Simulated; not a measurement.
# The substitutional impurity Mg_Si in Si3N4 (P6_3/m) at charge +1, part 2 of 2

One charge state (+1) of a substitutional impurity in Si3N4 (P6_3/m), run in a cell of 126 host atoms with 1 Si taken out and 1 Mg put in.

Plane-wave PAW DFT, PBEsol; relaxation and single points of a defect supercell at fixed charge in a uniform background.

So far: Set-up; Geometry, PBEsol.

## Step 3: Levels and charges at this geometry

Level of this step: plane-wave PAW DFT, PBEsol; single point of a charged defect supercell on the structure relaxed with PBEsol; PAW set soft_1.

The relaxed structure is kept and the sampling changed to a 2×2×2 shifted mesh. This run also reports how far each state near the gap is spread, and the spin density at the nuclei.

The sampling is now a 2×2×2 shifted mesh.

qp1_M1.point/input.yaml reads:

```yaml
crystal:
  checkpoint: "../qp1_M1.relax.run"
  host: checkpoint
total_charge: 1
basis:
  ecutwfc: 420
  xc_grid: 2
hamiltonian:
  xc: pbesol
  pseudopotentials: { kind: paw, paw: { folder: soft_1 }, xc_functional: pbe }
kpoints:
  mp_grid: { grid: [2, 2, 2], shift: [0.5, 0.5, 0.5] }
magnetization:
  spin_polarized: true
  initial_magnetization: 1
  spin_locking: { lock_magnetization: hard }
scf:
  occupations: { method: fermi_dirac, width: 0.01 }
  max_iter: 100
output:
  forces: true
  eigenvalues: true
  charged_corrections:
    epsilon: [4.29, 4.29, 4.37]
    static_epsilon: [8.29, 8.29, 8.25]
    defect_position: [0.352834, 0.473222, 0.583333]
  eigenstates: { localisation: true }
  populations: true
  efg: {}
checkpoint:
  read: "../qp1_M1.relax.run"
  write: "../qp1_M1.point.run"
  compress: false
  write_wavefunctions: false
  write_every: 100000
```

Launch:

```
> dft run input.yaml --threads 4 --pin off --max-ram 15073MiB --backend cpu --events-out ev --progress --plain --runs-dir out
```

Numbers of over 12 decimals in the logs are rounded to 6 here.

What it wrote:

```text
[...]
crystal.checkpoint: the structure is that of <dir>, a `relax` run, at its step 9: its result, under pbesol at a charge of 1 e; 126 atoms read, 0 with a starting moment; crystal.structure_sha256 for this input is
[...]
Crystal: 126 atoms, lattice volume = 1318.628 Å³
Basis set: ecut = 420 eV, 25805 PW (Γ), exchange–correlation on 180×180×120 points (8 copies of the dense FFT grid, shifted against one another)
Bands: 417, of which v1, the nominal top of the filled ones, is band 291 counted from 1 (290 counted from 0)
Symmetry: 1 space group operations
[...]
k-points: 4 of 8 (time reversal used)
[...]
Stability of the state it starts from, as read at its close in the collinear treatment: not read negative (Ritz values of 1 − χ₀K, real part plus size of imaginary part, from 0.54 to 2.3, by its mixing steps under no symmetry); [...]
Starting moments: Σ|m| = 1 μB on 126 of 126 sites; this step starts from the density that it was given
[...]
SCF iter  18: F=-62257.821258 eV  HF=-62257.821258 eV  |F-HF|=2.01e-9  |Δ(HF+E_count)|=   1.86e-9  Δρ=2.71e-7 (↑2.56e-7 ↓2.71e-7)  dr2=2.70e-9  dr2_m=4.76e-10  M=1.000 μB ∫|m|=1.240 μB  ethr=5.95e-12  ⟨swp⟩=3.0  Hψ=6938  notcnv=0
SCF 1 converged in 18 iterations: F = -62257.821258 eV  dr2 = 2.70e-9
[...]
SCF converged after 18 iterations
[...]
Magnetization: 1.0000 μB (291.0000 up, 290.0000 down)
Absolute magnetization: 1.2418 μB (∫|ρ↑−ρ↓|, with the PAW one-centre terms)
[...]
Per-site moments (μB) at R_I (Å): [(3.362466208174442e-5, 0.712976), (-7.44604237171306e-5, 0.686299), (5.81200695700478e-5, 0.711910), [... 123 left out ...]
Free energy (F): -62257.821258 eV
[...]
Internal energy: -62257.814419 eV  (E = F + TS)
E sigma→0 (E₀):  -62257.817838 eV
Entropy (-TS):   -0.006839 eV (-0.054 meV/atom)
Fermi energy:    7.893027 (↑ 7.893027, ↓ 7.879137) eV
[...]
--- Forces (eV/Å), atoms counted from 1 ---
  atom   1  Si     0.10262028    -0.09361175     0.01292712
  atom   2  Si     0.01131843     0.00576032     0.09334030
  [... 41 atoms left out ...]
  atom  44  Mg    -0.02298082    -0.01720132     0.00581671
  [... 7 atoms left out ...]
  atom  52  Si    -0.02887675     0.10261291     0.00535045
  [... 3 atoms left out ...]
  atom  56  Si    -0.08723625     0.00082999     0.01104993
  [... 5 atoms left out ...]
  atom  62  N     -0.00950561    -0.02258113    -0.00320016
  [... 4 atoms left out ...]
  atom  67  N     -0.00152527    -0.02739683     0.00299749
  [... 3 atoms left out ...]
  atom  71  N     -0.00766615     0.03463595    -0.02665616
  [... 11 atoms left out ...]
  atom  83  N      0.00985706     0.01513039    -0.00559818
  [... 2 atoms left out ...]
  atom  86  Si     0.03917195     0.01036488    -0.09459521
  [... 26 atoms left out ...]
  atom 113  N     -0.02552823     0.04043619     0.01923995
  [... 13 atoms left out ...]
  max |Σ_I F_I| component: 1.28e-5 eV/Å
--- PAW observables at the nuclei: V_zz in 10²¹ V/m², potentials from the cell's mean, atoms counted from 1 ---
  [... 2 lines on atoms farther from the defect left out ...]
  atom   2  Si V_zz =    -2.349573   η = 0.6459   by run symmetry: allowed
            electrostatic potential = -1360.237727 V   contact ρ = 12820.512233 e/Å³   contact ρ_s (e/Å³): all electrons -0.043971, valence -0.043194
  [... 82 lines on atoms farther from the defect left out ...]
  atom  44  Mg V_zz =    -0.788547   η = 0.6903   by run symmetry: allowed
[...]
atom  52  Si V_zz =    -1.289337   η = 0.2675   by run symmetry: allowed
[...]
atom  56  Si V_zz =    +1.669835   η = 0.9168   by run symmetry: allowed
[...]
atom  62  N  V_zz =    -5.652139   η = 0.7542   by run symmetry: allowed
[...]
atom  67  N  V_zz =    -2.724305   η = 0.5489   by run symmetry: allowed
[...]
atom  71  N  V_zz =    -2.857314   η = 0.6224   by run symmetry: allowed
[...]
atom  83  N  V_zz =    -4.151348   η = 0.0491   by run symmetry: allowed
[...]
atom  86  Si V_zz =    -2.354945   η = 0.6420   by run symmetry: allowed
[...]
atom 113  N  V_zz =    -2.871190   η = 0.6146   by run symmetry: allowed
[...]
F Makov-Payne    = n/a  (the rows are of the electrons' constant alone; dft place-levels tells what screens the charge)
[...]
--- Band table (eV; the first three rows and the last of 8) ---
[...]
[... further k-points left out ...]
--- Löwdin populations: 126 sites ---
  site symbol       q [e]    m [muB]
     0     Si      2.6363     0.0003
     1     Si      2.6655    -0.0034
  [... 41 atoms left out ...]
    43     Mg      8.3936    -0.0025
  [... 7 atoms left out ...]
    51     Si      2.6501    -0.0054
  [... 3 atoms left out ...]
    55     Si      2.6511    -0.0084
  [... 5 atoms left out ...]
    61      N      5.9198     0.4577
  [... 4 atoms left out ...]
    66      N      6.0206     0.0828
  [... 3 atoms left out ...]
    70      N      6.0529     0.0415
  [... 11 atoms left out ...]
    82      N      5.8832     0.0072
  [... 2 atoms left out ...]
    85     Si      2.6652    -0.0035
  [... 26 atoms left out ...]
   112      N      6.0524     0.0422
  [... 13 atoms left out ...]
  spilling = 0.013880 (of n_electrons = 581.000000)
```

It took 13 min on 4 threads of Arm Neoverse V1, shared host; peak memory 9.9 GiB; 49 min of CPU time.

Reading the cycles: dr2 is the Hartree energy of the density residual (eV), the measure of convergence; HF is the Harris–Foulkes estimate of the energy, which meets the free energy F at convergence.

Under PBEsol at a 2×2×2 shifted mesh the largest force component on this structure is 0.15 eV/Å, so it isn't at rest in these settings.

From eigenstates.tsv, first k-point; energies on the run's zero. The participation number counts the atoms that a state is spread over, of 126; bands count from 0.

```
spin  band  energy (eV)  occupation  participation  largest share on  share
down   284        7.519        1.00           18.3              N108   0.12
down   285        7.567        1.00           48.1              N113   0.06
down   286        7.601        1.00           39.5              N113   0.07
down   287        7.668        1.00           41.7              N103   0.07
down   288        7.741        1.00           35.9               N71   0.10
down   289        7.787        1.00           43.5               N66   0.06
down   290        7.943        0.00           23.9               N67   0.14
down   291        8.034        0.00            5.6               N62   0.39
down   292       12.628        0.00           92.2               Si3   0.02
down   293       12.721        0.00          110.2              Si53   0.02
down   294       12.748        0.00           95.9              Si13   0.03
  up   286        7.555        1.00           57.8              N107   0.04
  up   287        7.619        1.00           44.6               N66   0.06
  up   288        7.665        1.00           30.7               N23   0.08
  up   289        7.732        1.00           34.5               N64   0.07
  up   290        7.790        1.00           46.3               N66   0.06
  up   291        7.889        0.60           31.2               N67   0.10
  up   292       12.624        0.00           92.0               Si3   0.02
  up   293       12.717        0.00          110.4              Si53   0.02
  up   294       12.745        0.00           95.9              Si13   0.03
  up   295       12.897        0.00           86.5              Si92   0.02
  up   296       12.929        0.00           83.2              Si56   0.03
```

Valence electrons by atom (Löwdin), nearest atoms first, with the excess over far atoms of the same element, which can also hold differences between inequivalent host sites (the log counts sites from 0):

```
atom  distance from the centre (Å)  electrons  excess
Mg44                          0.04      8.394       -
 N67                          1.91      6.021   0.127
N113                          1.94      6.052   0.158
 N71                          1.95      6.053   0.159
 N62                          1.96      5.920   0.026
Si86                          2.91      2.665   0.028
 Si2                          2.92      2.665   0.029
Si56                          3.07      2.651   0.014
```

The largest moments in the atoms' spheres: N62 0.28, N104 0.08, N20 0.08, N67 0.05, N113 0.03, N71 0.03 μB.

Isotropic hyperfine couplings from the contact spin densities (Fermi contact term with core polarisation, no dipolar part), the largest:

```csv
atom,isotope,distance from the centre (Å),contact spin density (e/Å³),A (MHz)
Si56,29Si,3.07,-0.140,18.5
Si52,29Si,3.10,-0.131,17.2
N62,14N,1.96,0.175,8.4
Si86,29Si,2.91,-0.0448,5.9
Si2,29Si,2.92,-0.0440,5.8
Si98,29Si,4.18,-0.0340,4.5
Si94,29Si,4.18,-0.0336,4.4
Si14,29Si,4.18,-0.0334,4.4
Si10,29Si,4.18,-0.0327,4.3
Si49,29Si,3.11,-0.0274,3.6
```

From the caveats of place-levels on the PBEsol run of this state at a 2×2×2 shifted mesh, each cut to its opening words:

- charge +1 (1 μB): it parts from the run at its places by a charge that spreads by about 1.9 Å along one vector (1.5 Å or more is wide), by the spins about the atoms, where the [...]
- charge +1 (1 μB): a band-filling correction moves a carrier to the host's band edge, which changes its energy by -0.243 eV
- charge +1 (1 μB): its alignment with the host at atomic sites is doubtful: the mean over the far sites moves by +0.0757 eV from their farther parts to their nearer, more than [...]
- charge +1 (1 μB): its displacements don't fall off away from the defect: farther atoms stand 0.02 Å off the host's places

## Step 4: Outcome

| Item | Value |
| --- | --- |
| charge | +1 |
| total moment | 1.00 μB, locked in the input |
| energy gained in the first finished relaxation of this state as set up | 7.26 eV, from the randomly displaced start |
| largest displacement from the ideal sites | 0.22 Å |
| neighbours of Mg44 | N 1.92, N 1.92, N 1.96, N 1.96, Si 2.91, Si 2.91 Å |
| move of Mg44 off its site | 0.05 Å |
| states at the filling edge | filled in part |
| largest moment in an atom's sphere | 0.28 μB on N62 |

**Reading.** At charge +1 the cell relaxes by 7.26 eV from its start (a figure that depends in part on that start) in its first finished relaxation; after the last one (PBEsol) atoms stand up to 0.22 Å from the ideal sites. place-levels (PBEsol) holds charge +1 at 1 μB (lowest) and 3 μB (0.10 eV over the lowest), and puts (+1/0) at -0.01 eV (with band filling) above the valence top, with a gap of 4.19 eV. The energy fell by 7.259 eV from the randomly displaced start; against the sites as typed, N62 ends farthest off, by 0.22 Å, once the mean shift is taken out. Against a neutral run at the same places, place-levels reads the difference in charge as wide (1.92 Å where it is widest against the cell, wide from 1.51 Å); the carrier so read can be that of either run. Under PBEsol at a 2×2×2 shifted mesh, some levels at the filling edge are filled in part, under a smearing of 0.01 eV. Under PBEsol at a 2×2×2 shifted mesh, the place-levels run that reads this state adds a band-filling term of -0.24 eV, which it does where it finds carriers beyond a band edge of the host. Limits: the images are only 8.7 Å apart; PBEsol makes the gap too small and tends to spread out bound carriers; force components of up to 0.15 eV/Å remain in a run at the final settings.

[Logs are printed without paths, hosts, clocks, repeated set-up lines and the standing remarks that a program may print on its own settings, such as how far it seeks lower states.]

[Hosts, paths, dates, database ids (printed as entryN), source tags and the programs' standing remarks are cut or masked in the printed files.]

[A defect's name tells the site on which it was built; relaxed atoms can leave that site.]

[For some hosts the program warned that the k-mesh of the response run may be too coarse for force constants and the static dielectric constant; such warnings are not shown here.]
